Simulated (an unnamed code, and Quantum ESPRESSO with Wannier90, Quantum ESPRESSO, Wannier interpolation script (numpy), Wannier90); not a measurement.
## Do two codes agree on the Hall response of PdRh?

The same cell of PdRh goes through two programs. Which numbers are robust?

Method: PBE, plane waves, spinors with spin–orbit coupling; Wannier interpolation, in the unnamed code, and Quantum ESPRESSO with Wannier90.

Report form: the programs' logs are mostly left out.

In doubt: a PseudoDojo file used here is known to give poor structures and forces (steps 5, 6, 7, 8, 9), which bears on pressures, cells, forces and phonons.

**1. The structure**

Symmetry: R-3m, No. 166, trigonal system. The conventional cell has a = 2.758 Å, b = 2.758 Å, c = 13.486 Å, α = 90.00°, β = 90.00°, γ = 120.00°. Pd has 6 Rh at 2.75 Å and 6 Pd at 2.76 Å nearest. Nearest to Rh lie 6 Pd at 2.75 Å and 6 Rh at 2.76 Å. Farther neighbours are not listed.

As a file:

```cif
data_structure
_symmetry_space_group_name_H-M 'P 1'
_symmetry_Int_Tables_number 1
_cell_length_a 4.7690
_cell_length_b 4.7690
_cell_length_c 4.7690
_cell_angle_alpha 33.620
_cell_angle_beta 33.620
_cell_angle_gamma 33.620
_cell_volume 29.62
loop_
_atom_site_label
_atom_site_type_symbol
_atom_site_fract_x
_atom_site_fract_y
_atom_site_fract_z
_atom_site_occupancy
Pd1 Pd 0.00000 0.00000 0.00000 1
Rh2 Rh 0.50000 0.50000 0.50000 1
```

The cell is taken from the Materials Project. The cell comes from a database of computed structures and need not be a phase that has been made.

**2. Self-consistent run, the unnamed code**

Without spin–orbit coupling the spin Hall conductivity of a non-magnetic crystal vanishes, so the run uses two-component states. It also sets the energy scale for the windows of the Wannier step. A path through the zone is solved too, as a test for the model.

The input, input.yaml:

```yaml
crystal:
  lattice:
    - [1.3792149729, 0.7962901359, 4.4952460509]
    - [-1.3792149729, 0.7962901359, 4.4952460509]
    - [0.0, -1.5925802718, 4.4952460509]
  atoms:
    - { symbol: Pd, position: [0.0, 0.0, 0.0] }
    - { symbol: Rh, position: [0.5, 0.5, 0.5] }
kpoints:
  mp_grid: { grid: [9, 9, 9] }
  band_path:
    path:
      - [0.0, 0.0, 0.0]
      - [0.5, 0.5, 0.5]
      - [0.812414162, 0.187585838, 0.5]
      - [0.5, -0.187585838, 0.187585838]
      - [0.5, 0.0, 0.0]
      - [0.0, 0.0, 0.0]
    npoints: 15
scf:
  occupations: { method: fermi_dirac, width: 0.05 }
  n_extra_bands: 19
  max_iter: 120
hamiltonian:
  xc: pbe
magnetization:
  noncollinear: true
  spin_orbit: true
output:
  write_bands: true
  eigenvalues: true
checkpoint:
  write: ck
```

Command:

```console
dft run input.yaml --threads 2 --pin off --max-ram 6144MiB --backend cpu --events-out ev --progress --plain --runs-dir out
```

Wall time 20 s (2 threads of Arm Neoverse V2, shared host); peak memory 0.53 GiB; 39 s of CPU time.

This step gave:

| Property | Result |
| --- | --- |
| Fermi energy | 20.06 eV |

The run, held to time reversal, converged; its Fermi energy lies at 20.06 eV on this program's zero.

**3. Overlaps and projections**

Hall sums need up to millions of k-points, far too many to solve directly. Wannier functions carry the Hamiltonian from a coarse mesh to any point. States in the frozen window are kept exactly on the mesh, and the wide outer window gives the s and p orbitals states to project on.

Trial orbitals: Pd 5s, Pd 5p, Pd 4d, Rh 5s, Rh 5p and Rh 4d (36 spinor functions). The windows are counted from the Fermi energy of the run before: outer to 41.2 eV above it, frozen to 3.0 eV.

input.yaml, the sections that differ from step 2:

```yaml
kpoints:
  mp_grid: { grid: [9, 9, 9] }
checkpoint:
  read: ck
output:
  wannier:
    kmesh: [6, 6, 6]
    projections:
      - { species: Pd, l: s, shell: 5 }
      - { species: Pd, l: p, shell: 5 }
      - { species: Pd, l: d, shell: 4 }
      - { species: Rh, l: s, shell: 5 }
      - { species: Rh, l: p, shell: 5 }
      - { species: Rh, l: d, shell: 4 }
    seedname: w
    disentanglement: { window: [12.6, 61.31], frozen_window: [12.6, 23.06] }
# crystal, scf, hamiltonian, magnetization: as in step 2
```

Wall time 73 s (2 threads); peak memory 1.5 GiB.

The run wrote the overlaps, projections and energies for the next step.

**4. Interpolation on dense meshes**

The spin Berry curvature peaks sharply where spin–orbit coupling splits states near the Fermi energy, so the sum is repeated on finer meshes, and a temperature smooths the occupation step.

A script picks the subspace from the projections, lowers the spread by a short descent, and takes spin and orbital operators from the orthonormalised projections. Pairs of states closer than 0.02 eV are damped in the spin and orbital sums (the key broadening serves the optics alone). Meshes are rounded to multiples of the Wannier mesh, and the results are averaged over the point group, which imposes its zeros and equalities. The tops of the windows are set anew from the energies on the Wannier mesh. The key l_leaves_out drops the listed p shells from the orbital operator. 

The input, berry.in:

```
seed = w
model = projections
fermi_energy = 20.06172
temperature = 300
threads = 2
electrons = 19
meshes = 18 18 18  36 36 36  54 54 54
reduce_mesh = true
outer_window = 12.6 60.97
frozen_window = 12.6 23.06
subspace_iterations = 15
spread_steps = 150
start = atomic
l_leaves_out = 2 5  # p shells of the metals
broadening = 0.1
bands_file = bands.tsv
path = 0 0 0  0.5 0.5 0.5  0.81241416 0.18758584 0.5  0.5 -0.18758584 0.18758584  0.5 0 -0  0 0 0
check_window = 1.5
```

Command:

```console
python berry.py berry.in
```

It took 83 s on 2 threads; peak memory 1 GiB; 2.2 min of CPU time.

The model follows the run's bands within 1.5 eV of the Fermi energy to 3.4 meV r.m.s. and 40 meV at worst, inside the 50 and 400 meV that were set as limits.

On the meshes from coarse to fine the spin Hall component z:xy at 300 K reads 956, 1018 and 1101 (hbar/e) S/cm. The last step changes it by about 8 %, in the same direction as the step before and not much less, so it is still drifting.

T = 300 K, mesh [54, 54, 54]. The spin Hall conductivity by shift of the Fermi energy, zero at the neutral filling; values in (hbar/e) S/cm:

```tsv
shift of the Fermi energy (eV)	z:xy	x:yz	y:zx
-1.50	58.8	66.2	78.6
-1.35	121	285	202
-1.20	-37.6	284	243
-1.05	85.3	90	85
-0.95	217	166	177
-0.80	352	270	300
-0.65	499	381	473
-0.50	852	597	643
-0.35	1124	788	802
-0.20	974	960	1009
-0.05	958	1240	1280
0.00	1101	1332	1334
0.05	1295	1364	1333
0.20	1442	1295	1210
0.35	1289	1036	967
0.50	1069	714	696
0.65	780	458	450
0.80	604	368	365
0.95	393	280	278
1.05	310	252	250
1.20	245	225	223
1.35	207	209	208
1.50	179	213	211
```

**5. SCF on spinors, Quantum ESPRESSO**

The second program starts from the same cell.

The input, scf.in:

```
&control
  calculation = 'scf', prefix = 'w', outdir = './tmp', pseudo_dir = './pseudo'
/
&system
  ibrav = 0, nat = 2, ntyp = 2
  ecutwfc = 75
  occupations = 'smearing', smearing = 'fd', degauss = 0.003675
  nbnd = 55
  noncolin = .true., lspinorb = .true.
/
&electrons
  conv_thr = 1e-09, mixing_beta = 0.4, mixing_mode = 'plain', electron_maxstep = 100
/
CELL_PARAMETERS angstrom
 1.37921497 0.79629014 4.49524605
 -1.37921497 0.79629014 4.49524605
 0.00000000 -1.59258027 4.49524605
ATOMIC_SPECIES
 Pd 1.0 Pd.upf
 Rh 1.0 Rh.upf
ATOMIC_POSITIONS crystal
 Pd 0.00000000 0.00000000 0.00000000
 Rh 0.50000000 0.50000000 0.50000000
K_POINTS automatic
 9 9 9 0 0 0
```

Command:

```console
OMP_NUM_THREADS=1 mpirun -n 2 pw.x -nk 2 -in scf.in > scf.out
```

This step gave:

```
Fermi energy : 20.20 eV
```

The run, held to time reversal, converged; its Fermi energy lies at 20.20 eV on this program's zero.

**6. Non-self-consistent run**

This interface needs every point of a uniform mesh, without symmetry, and many empty states for the outer window.

The input, nscf.in:

```
&control
  calculation = 'nscf', prefix = 'w', outdir = './tmp', pseudo_dir = './pseudo', verbosity = 'low'
/
&system
  ibrav = 0, nat = 2, ntyp = 2
  ecutwfc = 75
  occupations = 'smearing', smearing = 'fd', degauss = 0.003675
  nbnd = 90
  noncolin = .true., lspinorb = .true.
  nosym = .true., noinv = .true.
/
&electrons
  conv_thr = 1e-09, mixing_beta = 0.4, mixing_mode = 'plain', electron_maxstep = 100, diago_full_acc = .true.
/
CELL_PARAMETERS angstrom
 1.37921497 0.79629014 4.49524605
 -1.37921497 0.79629014 4.49524605
 0.00000000 -1.59258027 4.49524605
ATOMIC_SPECIES
 Pd 1.0 Pd.upf
 Rh 1.0 Rh.upf
ATOMIC_POSITIONS crystal
 Pd 0.00000000 0.00000000 0.00000000
 Rh 0.50000000 0.50000000 0.50000000
K_POINTS crystal
216
 0.0000000000 0.0000000000 0.0000000000 0.00462963
 0.0000000000 0.0000000000 0.1666666667 0.00462963
 0.0000000000 0.0000000000 0.3333333333 0.00462963
 ... (the rest of the uniform mesh)
```

Command:

```console
OMP_NUM_THREADS=1 mpirun -n 2 pw.x -nk 2 -in nscf.in > nscf.out
```

**7. Overlaps, projections and spin matrices**

Overlaps between neighbouring points give spreads and the position operator; the spin matrices serve the spin current.

The input, pw2wan.in:

```
&inputpp
  outdir = './tmp', prefix = 'w', seedname = 'w'
  write_mmn = .true., write_amn = .true., write_spn = .true., spn_formatted = .true.
/
```

Command:

```console
OMP_NUM_THREADS=1 mpirun -n 2 pw2wannier90.x -in pw2wan.in > pw2wannier90.out
```

**8. Wannier90**

The subspace is chosen for smoothness across the zone with the frozen states kept; with no localisation steps the functions are the projections of the trial orbitals on that subspace.

The input, w.win:

```
num_wann = 36
num_bands = 74
exclude_bands = 1-16
dis_win_max = 63.66
dis_froz_max = 23.2
dis_num_iter = 100
dis_conv_tol = 1e-7
dis_mix_ratio = 0.8
num_iter = 0
conv_tol = 1e-6
conv_window = 4
num_print_cycles = 50
guiding_centres = true
spinors = true
spn_formatted = true
write_u_matrices = true
begin projections
f=0.000000,0.000000,0.000000:s;p;d
f=0.500000,0.500000,0.500000:s;p;d
end projections
begin unit_cell_cart
ang
 1.37921497 0.79629014 4.49524605
 -1.37921497 0.79629014 4.49524605
 0.00000000 -1.59258027 4.49524605
end unit_cell_cart
begin atoms_frac
Pd 0.00000000 0.00000000 0.00000000
Rh 0.50000000 0.50000000 0.50000000
end atoms_frac
mp_grid = 6 6 6
begin kpoints
 0.0000000000 0.0000000000 0.0000000000
 0.0000000000 0.0000000000 0.1666666667
 0.0000000000 0.0000000000 0.3333333333
 ... (the rest of the uniform mesh)
end kpoints
```

Command:

```console
OMP_NUM_THREADS=1 mpirun -n 2 wannier90.x w > wannier90.out
```

Numbers from this step:

```yaml
gauge_invariant_spread: 27.30 Å²
diagonal_spread: 1.34e-4 Å²
off_diagonal_spread: 20.40 Å²
total_spread: 47.70 Å²
```

Interpolated by postw90 (geninterp) along a path through the zone, the model misses the run's bands near the Fermi energy by 4.5 meV r.m.s. (56 meV at most).

**9. Interpolation on dense meshes**

The same sums are made on Wannier90's model.

A script takes Wannier90's subspace and gauge as they are, with no iterations of its own, and reads the exact spin matrices. Pairs of states closer than 0.02 eV are damped in the spin and orbital sums (the key broadening serves the optics alone). Meshes are rounded to multiples of the Wannier mesh, and the results are averaged over the point group, which imposes its zeros and equalities. 

The input, berry.in:

```
seed = w
model = wannier90
reduce_mesh = true
fermi_energy = 20.19635
temperature = 300
threads = 2
electrons = 19
meshes = 18 18 18  36 36 36  54 54 54
outer_window = 12.68 63.66
frozen_window = 12.68 23.2
broadening = 0.1
```

Command:

```console
python berry.py berry.in
```

It took 55 s on 2 threads; peak memory 0.74 GiB; 1.7 min of CPU time.

The model follows the run's bands within 1.5 eV of the Fermi energy to 4.5 meV r.m.s. and 56 meV at worst, inside the 50 and 400 meV that were set as limits.

On the meshes from coarse to fine the spin Hall component z:xy at 300 K reads 958, 1011 and 1099 (hbar/e) S/cm. The last step changes it by about 8 %, in the same direction as the step before and not much less, so it is still drifting.

**10. Side by side**

Potentials: PAW in the unnamed code, norm-conserving in Quantum ESPRESSO. Cutoffs 420 and 1020.4 eV, self-consistent meshes 9×9×9 and 9×9×9, smearing 0.05 and 0.05 eV.

```tsv
quantity	unnamed code	Quantum ESPRESSO
spin Hall conductivity ((hbar/e) S/cm)	1101	1099
miss along the path near the Fermi energy, r.m.s. (eV)	0.003428	0.0045
```

The runs together, line z:xy. The spin Hall conductivity, z:xy by shift of the Fermi energy, zero at the neutral filling; values in (hbar/e) S/cm:

```tsv
shift of the Fermi energy (eV)	unnamed code	Quantum ESPRESSO
-1.50	58.8	57.3
-1.40	143	145
-1.35	121	116
-1.25	36.3	37.1
-1.20	-37.6	-34.9
-1.10	-26.1	-29
-1.00	171	161
-0.95	217	209
-0.85	300	292
-0.75	386	376
-0.70	428	421
-0.60	610	598
-0.55	730	719
-0.45	971	964
-0.35	1124	1134
-0.30	1109	1118
-0.20	974	976
-0.10	887	889
-0.05	958	960
0.00	1101	1099
0.05	1295	1291
0.10	1471	1469
0.20	1442	1452
0.30	1349	1372
0.35	1289	1289
0.45	1174	1167
0.55	960	954
0.60	858	854
0.70	714	714
0.75	657	658
0.85	547	551
0.95	393	393
1.00	343	342
1.10	284	283
1.20	245	245
1.25	230	229
1.35	207	206
1.40	197	196
1.50	179	178
```

**11. Size in conductance quanta**

The volume an atom is 14.81 Å³, and its cube root, d = 2.46 Å, serves as a length scale. One conductance quantum over that length gives (e²/h)/d = 3.874×10⁻⁵ S / 2.46×10⁻⁸ cm = 1575 S/cm. The computed 1099 (ħ/e) × S/cm is 0.70 of that. For a sample with a resistivity of 50 μΩ cm (σ = 2×10⁴ S/cm, a value assumed for the example) the spin Hall angle, θ = (2e/ħ) σ_s/σ, would be 2 × 1099/20000 = 11 %; authors who leave out the factor 2 quote half of that.

**12. What came out**

| Quantity | Value |
| --- | --- |
| spin Hall conductivity, the unnamed code | 1101 (hbar/e) S/cm |
| spin Hall conductivity, Quantum ESPRESSO | 1099 (hbar/e) S/cm |

The spin Hall conductivities, 1101 and 1099, differ by 0.18 % of the larger, which lies inside the last mesh step of the sums (88), so no difference between the programs is shown. Along the transition series the intrinsic spin Hall conductivity tends to be negative up to about seven s and d electrons an atom and positive beyond, following the sign of L·S. This crystal has 9.5, and its sign follows the trend. Over the scan the two curves (z:xy) lie furthest apart at a shift of 0.25 eV (1399 against 1441), which is 2.8 % of the larger curve's peak. Both models are summed by one script on like meshes, so this tests the states and the Wannier functions, not the sum. The spin operators differ too: projected for the unnamed code, exact for Quantum ESPRESSO. Only the intrinsic part is computed; wherever there are carriers, scattering adds side-jump and skew parts of either sign. The cell comes from a database of computed structures and need not be a phase that has been made.

[Logs and program files are shortened in this print: banners, set-up blocks, solver, clock and traceback lines can be left out without a mark of their own.]

[Logs are printed without paths, hosts, clocks, repeated set-up lines and the standing remarks that a program may print on its own settings, such as how far it seeks lower states.]

[Hosts, paths, dates, database ids (printed as entryN), source tags and the programs' standing remarks are cut or masked in the printed files.]

[Where a cell is said to come from a database of computed structures, the database is the Materials Project.]

[Lattice constants of own cells that a recipe calls measured were typed without a cited source.]

[This study's Quantum ESPRESSO runs used version 7.5.]
